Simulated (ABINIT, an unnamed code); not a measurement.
Entries from a set of simulations; values are calculated unless marked as measured.

### GaSe (P6_3/mmc): modes at Γ and the response to a field

It takes space group P6_3/mmc (No. 194, hexagonal). The conventional cell has a = 3.673 Å, b = 3.673 Å, c = 15.637 Å, α = 90.00°, β = 90.00°, γ = 120.00°. Nearest to Ga lie 1 Ga at 2.35 Å and 3 Se at 2.41 Å. Nearest to Se lie 3 Ga at 2.41 Å. Farther neighbours and most contacts between anions are not listed.

```
method                                                                                  : DFT LDA, scalar-relativistic, plane waves, HGH norm-conserving pseudopotentials
program                                                                                 : ABINIT 10.8.3
settings of one run                                                                     : cutoff 20 Ha, 6×6×2 k-mesh, nonlocal form spherical harmonics, fixed occupations, q point (0, 0, 0), field response on, tolvrs 1.00e-10
notes                                                                                   : The database entry behind the starting cell differs from later determinations by our own check (a about 0.4 % short). The program’s warnings: Pseudopotential file pspxc: 1, not equal TO input ixc: 7 
. The field response is not converged in its k mesh. ε∞, the Born charges and what follows from them are probably not converged in the k mesh. These are harmonic frequencies at zero temperature: anharmonic shifts and linewidths and thermal expansion are left out. The HGH files keep few electrons and have no core correction, which is cheap but rough for Ga.
space group after relaxation                                                            : P6_3/mmc
volume per atom                                                                         : 22.8 Å³
highest optical zone-centre mode (no LO-TO term)                                        : 314.0 cm⁻¹
lowest optical zone-centre mode                                                         : 18.0 cm⁻¹
highest mode moved by the LO-TO term (probably not converged in the k mesh)             : 249.8 cm⁻¹
mean high-frequency dielectric constant (probably not converged in the k mesh)          : 8.08
largest Born charge in size (third of the trace) (probably not converged in the k mesh) : 1.84 e
mean static dielectric constant (probably not converged in the k mesh)                  : 10.3
imaginary optical modes at the zone centre (no q mesh in this session)                  : none
```

At the LDA level the optical modes of GaSe (P6_3/mmc) at the zone centre (no LO-TO term) run from 18 to 314 cm⁻¹. The base run prints -0.91 GPa, mostly the error of a finite basis; the relaxation, with a smoothed and higher cutoff, had brought the cell to rest.

Measured cost of this study's runs, whether or not they are used above (LDA, GaSe, 8 atoms), on shared hosts:

| program | run | k-mesh | cutoff | hardware | runs | wall time |
| --- | --- | --- | --- | --- | --- | --- |
| unnamed code | SCF | 6×6×1 | 1170.1 eV | 4 threads of Intel Xeon at 2.70GHz | 1 | 5.4 s |
| unnamed code | cell relaxation | 6×6×2 | 1170.1 eV | 4 threads of Intel Xeon at 2.70GHz | 2 | 49 s to 1.8 min each |

Each time is that of one step. Some steps read the files of earlier runs, which need not all be listed here.

[Host names and launcher messages were left out of these logs when they were recorded.]

[Logs are printed without paths, hosts, clocks, repeated set-up lines and the standing remarks that a program may print on its own settings, such as how far it seeks lower states.]

[Hosts, paths, dates, database ids (printed as entryN), source tags and the programs' standing remarks are cut or masked in the printed files.]
